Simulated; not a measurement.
Records of electronic-structure calculations.

```
Quasiparticle gap of CaTiO3 (I4/mcm)
1.0
    -2.74920    2.74920    3.89140
     2.74920   -2.74920    3.89140
     2.74920    2.74920   -3.89140
Ca Ti O
2 2 6
Direct
  0.75000 0.25000 0.50000
  0.25000 0.75000 0.50000
  0.00000 0.00000 0.00000
  0.50000 0.50000 0.00000
  0.25000 0.25000 0.00000
  0.75000 0.75000 0.00000
  0.72840 0.22840 0.95680
  0.22840 0.27160 0.50000
  0.27160 0.77160 0.04320
  0.77160 0.72840 0.50000
# method: G0W0 on HSE06, plane waves, PAW (and 1 further level or step)
# program: unnamed code
# settings of one run: cutoff 930 eV, 4×4×4 k-mesh, {"kind": "paw", "source": "dft"}, empty bands 699, screening cutoff 190 eV, screening contour deformation, QP bands (v3, c3), PAW set dft
# cost: 2 runs, 3.4 min in all on 1 × NVIDIA H100 80GB HBM3 (shared by 3 runs) with 4 threads of AMD EPYC 7R13 (Zen 3), shared host (the runs of this entry)
# notes: In doubt: masses and optical values from hybrid runs of this build are listed as unsure (in some of the runs), which bears on the screening that GW takes from such a start. The program’s warnings: metallic iterate. The cell and positions come from the Crystallography Open Database and are kept as given unless a step says otherwise. For the G0W0 step: the program’s warnings for this run: metallic iterate.
# HSE06 gap over mesh and listed points: 3.417 eV, direct, at k = Γ
# G0W0@HSE06 gap over 11 of 13 irreducible mesh points: 3.909 eV, direct, at k = Γ
# GW settings: 4×4×4 mesh, 699 empty bands, screening to 190 eV, hard PAW files
# known limits: finite bands, screening cutoff and k mesh; no spin-orbit coupling in G0W0
```

[Paths, hosts, dates, memory and timing lines, banners, echoed tables and standing remarks are left out of the program output.]

[Logs are printed without paths, hosts, clocks, repeated set-up lines and the standing remarks that a program may print on its own settings, such as how far it seeks lower states.]

[Runs of the session that timed out or met a known fault of the program may be left out.]

[Cells called generated may have been cut or substituted from an entry of the Crystallography Open Database or the Materials Project.]

[Hosts, paths, dates, database ids (printed as entryN), source tags and the programs' standing remarks are cut or masked in the printed files.]
